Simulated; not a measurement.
# SnO2 (P4_2/mnm): Te_O, q = 0, part 2 of 2

Wanted: the geometry of Te_O at charge 0 in SnO2 (P4_2/mnm), and the states that it brings. We take a cell of 72 host atoms with 1 O taken out and 1 Te put in.

Plane-wave PAW DFT, r2SCAN; relaxation and single points of a defect supercell.

So far: Set-up; Geometry, r2SCAN.

### Step 2. Geometry, r2SCAN (continued)

Level of this step: plane-wave PAW DFT, r2SCAN; relaxation of all atoms of a defect supercell; PAW set soft_1.

The steps of the relaxation (22 of 23):

```tsv
step	energy less that of the first step (eV)	largest force component (eV/Å)
1	0.0000	18.6805
2	-8.4270	7.2779
3	-11.8979	2.5248
4	-12.5101	0.3958
5	-12.5445	0.2020
6	-12.6372	0.4835
7	-12.7774	0.5462
8	-12.9630	0.5892
9	-13.0949	0.1839
10	-13.0997	0.1437
11	-13.1082	0.0409
13	-13.1108	0.0225
14	-13.1114	0.0258
15	-13.1122	0.0240
16	-13.1147	0.0876
17	-13.1292	0.4747
18	-13.1218	0.6638
19	-13.1756	0.1202
20	-13.1816	0.0393
21	-13.1806	0.0733
22	-13.1824	0.0206
23	-13.1826	0.0059
```

Relaxation steps 18, 21 were tried and not accepted.

The atoms that moved most (Å, from the sites as typed, ahead of the random displacement, the mean shift of all atoms taken out):

```tsv
atom	dx	dy	dz	length
Sn25	0.280	0.951	0.000	0.992
Te28	-0.806	-0.159	0.001	0.822
O10	-0.191	-0.317	0.000	0.370
O30	0.070	0.155	-0.244	0.297
O36	0.072	0.152	0.242	0.295
O18	0.128	-0.252	-0.018	0.283
O35	-0.199	0.135	0.139	0.278
O12	0.121	-0.243	0.017	0.272
```

The largest force component ends at 0.0059 eV/Å, within the tolerance of 0.02 eV/Å. The energy fell by 13.18 eV, counted from the randomly displaced start.

Neighbours of Te28 at the end:

```tsv
atom	distance (Å)
Sn25	2.592
O29	2.603
O35	2.616
Sn62	2.629
Sn68	2.629
O9	2.894
O12	2.955
O18	2.963
```

### Step 3. Single point on the relaxed structure

The relaxed structure is kept and the sampling changed to a 2×2×2 shifted mesh. This run also reports how far each state near the gap is spread.

The sampling is now a 2×2×2 shifted mesh.

Input file q0.point/input.yaml:

```yaml
crystal:
  checkpoint: "../q0.relax.run"
  host: checkpoint
basis:
  ecutwfc: 500
  xc_grid: 2
hamiltonian:
  xc: r2scan
  pseudopotentials: { kind: paw, paw: { folder: soft_1 } }
kpoints:
  mp_grid: { grid: [2, 2, 2], shift: [0.5, 0.5, 0.5] }
scf:
  occupations: { method: fermi_dirac, width: 0.01 }
  max_iter: 60
output:
  forces: true
  eigenvalues: true
  charged_corrections:
    epsilon: [4.6, 4.6, 4.91]
    static_epsilon: [13.48, 13.48, 10.42]
    defect_position: [0.402971, 0.597029, 0.5]
  eigenstates: { localisation: true }
  populations: true
  band_densities: [{ bands: [v1, v1] }, { bands: [c1, c1] }]
  write_density: true
  write_potential: true
  volumetric_format: npy
checkpoint:
  read: "../q0.relax.run"
  write: "../q0.point.run"
  compress: false
  write_wavefunctions: false
  write_every: 100000
```

On the command line:

```
$ dft run input.yaml --threads 4 --pin off --max-ram 15073MiB --backend cpu --events-out ev --progress --plain --runs-dir out
```

Numbers of over 12 decimals in the logs are rounded to 6 here.

The program printed:

```text
[...]
crystal.checkpoint: the structure is that of <dir>, a `relax` run, at its step 23: its result, under r2scan at a charge of 0 e; 72 atoms read, 0 with a starting moment; crystal.structure_sha256 for this input is
[...]
Crystal: 72 atoms, lattice volume = 869.415 Å³
Basis set: ecut = 500 eV, 22119 PW (Γ), exchange–correlation on 144×144×144 points (8 copies of the dense FFT grid, shifted against one another)
Bands: 389, of which v1, the nominal top of the filled ones, is band 317 counted from 1 (316 counted from 0)
Symmetry: 1 space group operations
[...]
k-points: 4 of 8 (time reversal used)
[...]
SCF iter   6: F=-178651.009846 eV  HF=-178651.009846 eV  |F-HF|=5.27e-9  |Δ(HF+E_count)|=   6.17e-9  Δρ=1.94e-6  dr2=2.48e-8  dr2_τ=1.93e-9  ethr=1.58e-11  ⟨swp⟩=15.0  Hψ=11627  notcnv=0
SCF 1 converged in 6 iterations: F = -178651.009846 eV  dr2 = 2.48e-8
[...]
SCF converged after 6 iterations
Free energy (F): -178651.009846 eV
[...]
Internal energy: -178651.009846 eV  (E = F + TS)
E sigma→0 (E₀):  -178651.009846 eV
Fermi energy:    11.521586 eV
[...]
--- Forces (eV/Å), atoms counted from 1 ---
  atom   1  Sn    -0.00449995     0.00187126     0.00354197
  atom   2  Sn    -0.00336972     0.00382141     0.00043892
  [... 9 atoms left out ...]
  atom  12  O      0.01231726    -0.01221145    -0.00056553
  [... 5 atoms left out ...]
  atom  18  O      0.00109400     0.02374834    -0.00366947
  [... 6 atoms left out ...]
  atom  25  Sn     0.00692306     0.01388356     0.00205716
  [... 2 atoms left out ...]
  atom  28  Te    -0.03184688    -0.00778409     0.01495775
  [... 7 atoms left out ...]
  atom  36  O     -0.00261021     0.00804405     0.00302340
  [... 8 atoms left out ...]
  atom  45  O     -0.01521753     0.00817531    -0.00424057
  [... 16 atoms left out ...]
  atom  62  Sn     0.00555229    -0.01936983    -0.02069000
  [... 2 atoms left out ...]
  atom  65  O     -0.00609284    -0.00308171     0.00221510
  [... 2 atoms left out ...]
  atom  68  Sn     0.01557982     0.01134635     0.01903069
  [... 2 atoms left out ...]
  atom  71  O      0.00798416     0.00518613    -0.00267601
  [... 1 atom left out ...]
  max |Σ_I F_I| component: 1.59e-3 eV/Å
--- Band table (eV) ---
[...]
[... further k-points left out ...]
--- Löwdin populations: 72 sites ---
  site symbol       q [e]
     0     Sn     12.1471
     1     Sn     12.1332
  [... 9 atoms left out ...]
    11      O      6.8716
  [... 5 atoms left out ...]
    17      O      6.8711
  [... 6 atoms left out ...]
    24     Sn     12.4169
  [... 2 atoms left out ...]
    27     Te     15.6625
  [... 7 atoms left out ...]
    35      O      6.8612
  [... 8 atoms left out ...]
    44      O      6.8637
  [... 16 atoms left out ...]
    61     Sn     12.4445
  [... 2 atoms left out ...]
    64      O      6.8689
  [... 2 atoms left out ...]
    67     Sn     12.4462
  [... 2 atoms left out ...]
    70      O      6.8688
  [... 1 atom left out ...]
  spilling = 0.005131 (of n_electrons = 634.000000)
--- Band densities, each state counted as filled ---
  window                                       electrons  max residual (eV)  cut levels
  bands: [v1, v1]                               2.000000             2.0e-9           0
  bands: [c1, c1]                               2.000000             1.5e-4           0
```

Elapsed: 3.6 min, on 4 threads of Arm Neoverse V1, shared host; peak memory 7.3 GiB; 14 min of CPU time.

The column dr2 measures how far the density is from self-consistency, as an energy; F and HF (Harris–Foulkes) agree once it is small.

Under r2SCAN at a 2×2×2 shifted mesh the largest force component on this structure is 0.03 eV/Å.

From eigenstates.tsv, first k-point; energies on the run's zero. The participation number counts the atoms that a state is spread over, of 72; bands count from 0.

```tsv
spin	band	energy (eV)	occupation	participation	largest share on	share
both	311	8.928	2.00	13.3	O29	0.23
both	312	8.989	2.00	10.1	O35	0.28
both	313	9.188	2.00	32.9	O29	0.08
both	314	9.852	2.00	9.5	Te28	0.25
both	315	10.422	2.00	8.6	Te28	0.26
both	316	10.691	2.00	6.8	Te28	0.32
both	317	12.345	0.00	65.8	Te28	0.03
both	318	13.758	0.00	44.9	Sn25	0.07
both	319	13.870	0.00	62.8	Sn7	0.03
both	320	14.025	0.00	59.0	Sn25	0.03
both	321	14.391	0.00	30.0	Sn25	0.11
```

Under r2SCAN at the first k-point of a 2×2×2 shifted mesh, the highest filled state is spread over 7 of 72 atoms, and the lowest empty one, 1.65 eV above it, is spread over 66 of 72 atoms.

Valence electrons by atom (Löwdin), nearest atoms first, with the excess over far atoms of the same element, which can also hold differences between inequivalent host sites (the log counts sites from 0):

```tsv
atom	distance from the centre (Å)	electrons	excess
Te28	0.82	15.663	-
Sn68	2.21	12.446	0.310
Sn62	2.21	12.445	0.309
Sn25	2.68	12.417	0.281
O45	2.69	6.864	-0.003
O71	2.95	6.869	0.002
O65	2.95	6.869	0.002
O12	3.09	6.872	0.005
```

Smooth density of the highest filled band in the ab plane at fractional z = 0.500, through the centre, with atoms of Sn and O and Te within 0.45 Å of it.

Values in Å⁻³, 13 rows by 16 columns, each cell a mean:
```
0.00 0.00 0.00 0.00 0.00 0.00 0.00 0.00 0.00 0.00 0.00 0.00 0.00 0.00 0.00 0.00
0.00 0.00 0.00 0.00 0.00 0.00 0.00 0.00 0.00 0.00 0.00 0.00 0.00 0.00 0.00 0.00
0.00 0.00 0.00 0.00 0.00 0.00 0.00 0.00 0.00 0.00 0.00 0.00 0.00 0.00 0.00 0.00
0.00 0.00 0.00 0.01 0.01 0.00 0.02 0.01 0.01 0.00 0.00 0.00 0.00 0.00 0.00 0.00
0.00 0.00 0.01 0.06 0.06 0.02 0.05 0.06 0.02 0.00 0.00 0.00 0.00 0.00 0.00 0.00
0.00 0.00 0.02 0.16 0.14 0.06 0.05 0.08 0.03 0.00 0.00 0.00 0.00 0.00 0.00 0.00
0.00 0.01 0.01 0.08 0.14 0.04 0.01 0.03 0.01 0.02 0.01 0.00 0.00 0.00 0.00 0.00
0.04 0.18 0.08 0.01 0.02 0.01 0.00 0.00 0.01 0.12 0.03 0.00 0.00 0.00 0.00 0.01
0.07 0.08 0.01 0.00 0.00 0.00 0.00 0.00 0.00 0.01 0.03 0.01 0.00 0.00 0.00 0.01
0.01 0.00 0.00 0.00 0.00 0.00 0.00 0.00 0.00 0.00 0.00 0.00 0.00 0.00 0.00 0.00
0.00 0.00 0.00 0.00 0.00 0.00 0.00 0.00 0.00 0.00 0.00 0.00 0.00 0.00 0.00 0.00
0.00 0.00 0.00 0.00 0.00 0.00 0.00 0.00 0.00 0.00 0.00 0.00 0.00 0.00 0.00 0.00
0.00 0.00 0.00 0.00 0.00 0.00 0.00 0.00 0.00 0.00 0.00 0.00 0.00 0.00 0.00 0.00
```
Columns run along a (9.5 Å), rows up along b (9.5 Å). Atoms in or near the plane, at fractional coordinates: Sn at (0.24, 0.24), O at (0.08, 0.39), O at (0.38, 0.06), Sn at (0.28, 0.85), O at (0.09, 0.91), Te at (0.32, 0.58), Sn at (0.76, 0.26), O at (0.61, 0.40), O at (0.90, 0.10), Sn at (0.75, 0.75), O at (0.59, 0.90), O at (0.90, 0.59).

Smooth density of the lowest empty band in the ab plane at fractional z = 0.500, through the centre, with atoms of Sn and O and Te within 0.45 Å of it.

Ten even steps from '_' (-0.004 Å⁻³) to '@' (0.051 Å⁻³), each cell a mean:
```
__..----..__......____________..::..__________________
..--@@@@::..::::........____..**%%--__________________
__..==++........__..::....__..==++::__..........______
____....__..______::::..______..........::........____
________..::............__________................____
________..::::......____________......______......____
________................________........____....______
__________........::::::..________..............______
________..........::==--::..______..........__..::::..
________..........::----::..__________..______::**++..
________........::..::::..____________________..----..
__________................____________________________
____....____..........________....____________________
__::##**..__........__________::==::..________________
..==%%%%..__........________..--**++..__........______
..::::......::::::....________..::..__............____
________........::::....____________......__......____
____....::..____..::....__________....______......____
____....::..____..::....__________......__......______
______..::::....::....__________..............________
______......::..........______..............__..--::..
________........__::++==..__......__________..--**++..
____________..____--%%##::__....______________..--::__
____________....__..--::..____________________________
```
Columns run along a (9.5 Å), rows up along b (9.5 Å). Atoms in or near the plane, at fractional coordinates: Sn at (0.24, 0.24), O at (0.08, 0.39), O at (0.38, 0.06), Sn at (0.28, 0.85), O at (0.09, 0.91), Te at (0.32, 0.58), Sn at (0.76, 0.26), O at (0.61, 0.40), O at (0.90, 0.10), Sn at (0.75, 0.75), O at (0.59, 0.90), O at (0.90, 0.59).

Electrostatic potential energy in the ab plane at fractional z = 0.500, through the centre, with atoms of Sn and O and Te within 0.45 Å of it. With pseudopotentials it is smooth inside the atoms' cores, unlike the true potential.

Values in eV, 13 rows by 16 columns, each cell a mean:
```
  0 -20  -3   2  -7  -2   9  12   5 -14   0  15  15  15  14  12
  3 -19  -7 -14   9  -9   1  12   4 -22 -10   6   3   9  13  14
 16  15  10 -11  -4 -12   5  14  15  11   0 -10  -4  -9  11  15
 17  16  14   8   1   3  10  14  15  13  -3  -5   5 -12  11  16
 16  16  14   5 -13 -10  -8  11  14  14  10  -2  -4  -2 -14   4
 12  13  13  -2  -5  12 -16   9  12  14  14  14  14   0 -23  -6
 11   9  14  10  -6 -10   0  10  11   5   9  16  16  15  11  11
 -5 -24  -2  12  10  11  13  13   8 -24 -20  11  11  12  14  13
  6 -12  -2  -7  -9   4  13  15  15   0  -4  -8 -10  -5  11  15
 16  12  -8   3   7 -11  11  15  16  14   0  -6  16 -13   8  15
 16  13   0 -10  -9  -3  11  15  15  14   8  -9 -10  -6   1  12
 14  14  12   8   7  -7 -18   6  13  13  13  11  11  -4 -26  -8
 11  13  14  13  12  -8 -21   4  11  13  15  16  16  11  -4   5
```
Columns run along a (9.5 Å; values clipped at the 3rd and 97th percentile), rows up along b (9.5 Å). Atoms in or near the plane, at fractional coordinates: Sn at (0.24, 0.24), O at (0.08, 0.39), O at (0.38, 0.06), Sn at (0.28, 0.85), O at (0.09, 0.91), Te at (0.32, 0.58), Sn at (0.76, 0.26), O at (0.61, 0.40), O at (0.90, 0.10), Sn at (0.75, 0.75), O at (0.59, 0.90), O at (0.90, 0.59).

From the caveats of place-levels on the r2SCAN run of this state at a 2×2×2 shifted mesh, each cut to its opening words:

- charge 0: its alignment with the host at atomic sites is doubtful: the mean over the far sites moves by -0.0937 eV from their farther parts to their nearer, more than [...]
- charge 0: its displacements don't fall off away from the defect: farther atoms stand 0.05 Å off the host's places

### Step 4. Summary of results

```json
{
  "charge": "0",
  "total moment": "none, the run has no spin polarisation",
  "energy gained in the first finished relaxation of this state as set up": "13.18 eV, from the randomly displaced start",
  "largest displacement from the ideal sites": "0.99 Å",
  "neighbours of Te28": "Sn 2.59, O 2.60, O 2.62, Sn 2.63, Sn 2.63, O 2.89 Å",
  "move of Te28 off its site": "0.82 Å",
  "highest filled state at the first k-point": "spread over 7 of 72 atoms",
  "lowest empty state at the first k-point": "1.65 eV above it, spread over 66 of 72 atoms"
}
```

At charge 0 the cell relaxes by 13.18 eV from its start (a figure that depends in part on that start) in its first finished relaxation; after the last one (r2SCAN) atoms stand up to 0.99 Å from the ideal sites; at the first k-point the highest filled state is spread over 7 of 72 atoms and the lowest empty one lies 1.65 eV above it. place-levels (r2SCAN) holds charge 0 at 0 μB, and puts (+1/0) at 1.57 eV and (0/−1) at 1.81 eV (with band filling) above the valence top, with a gap of 1.80 eV. The energy fell by 13.183 eV from the randomly displaced start; against the sites as typed, Sn25 ends farthest off, by 0.99 Å, once the mean shift is taken out. Te28 ends 0.82 Å from where it was put, so the defect's name tells the start alone. What this leaves open: r2SCAN makes the gap too small and tends to spread out bound carriers; spin–orbit coupling, which can matter with heavy atoms, is left out.

[Logs are printed without paths, hosts, clocks, repeated set-up lines and the standing remarks that a program may print on its own settings, such as how far it seeks lower states.]

[Hosts, paths, dates, database ids (printed as entryN), source tags and the programs' standing remarks are cut or masked in the printed files.]

[A defect's name tells the site on which it was built; relaxed atoms can leave that site.]

[For some hosts the program warned that the k-mesh of the response run may be too coarse for force constants and the static dielectric constant; such warnings are not shown here.]
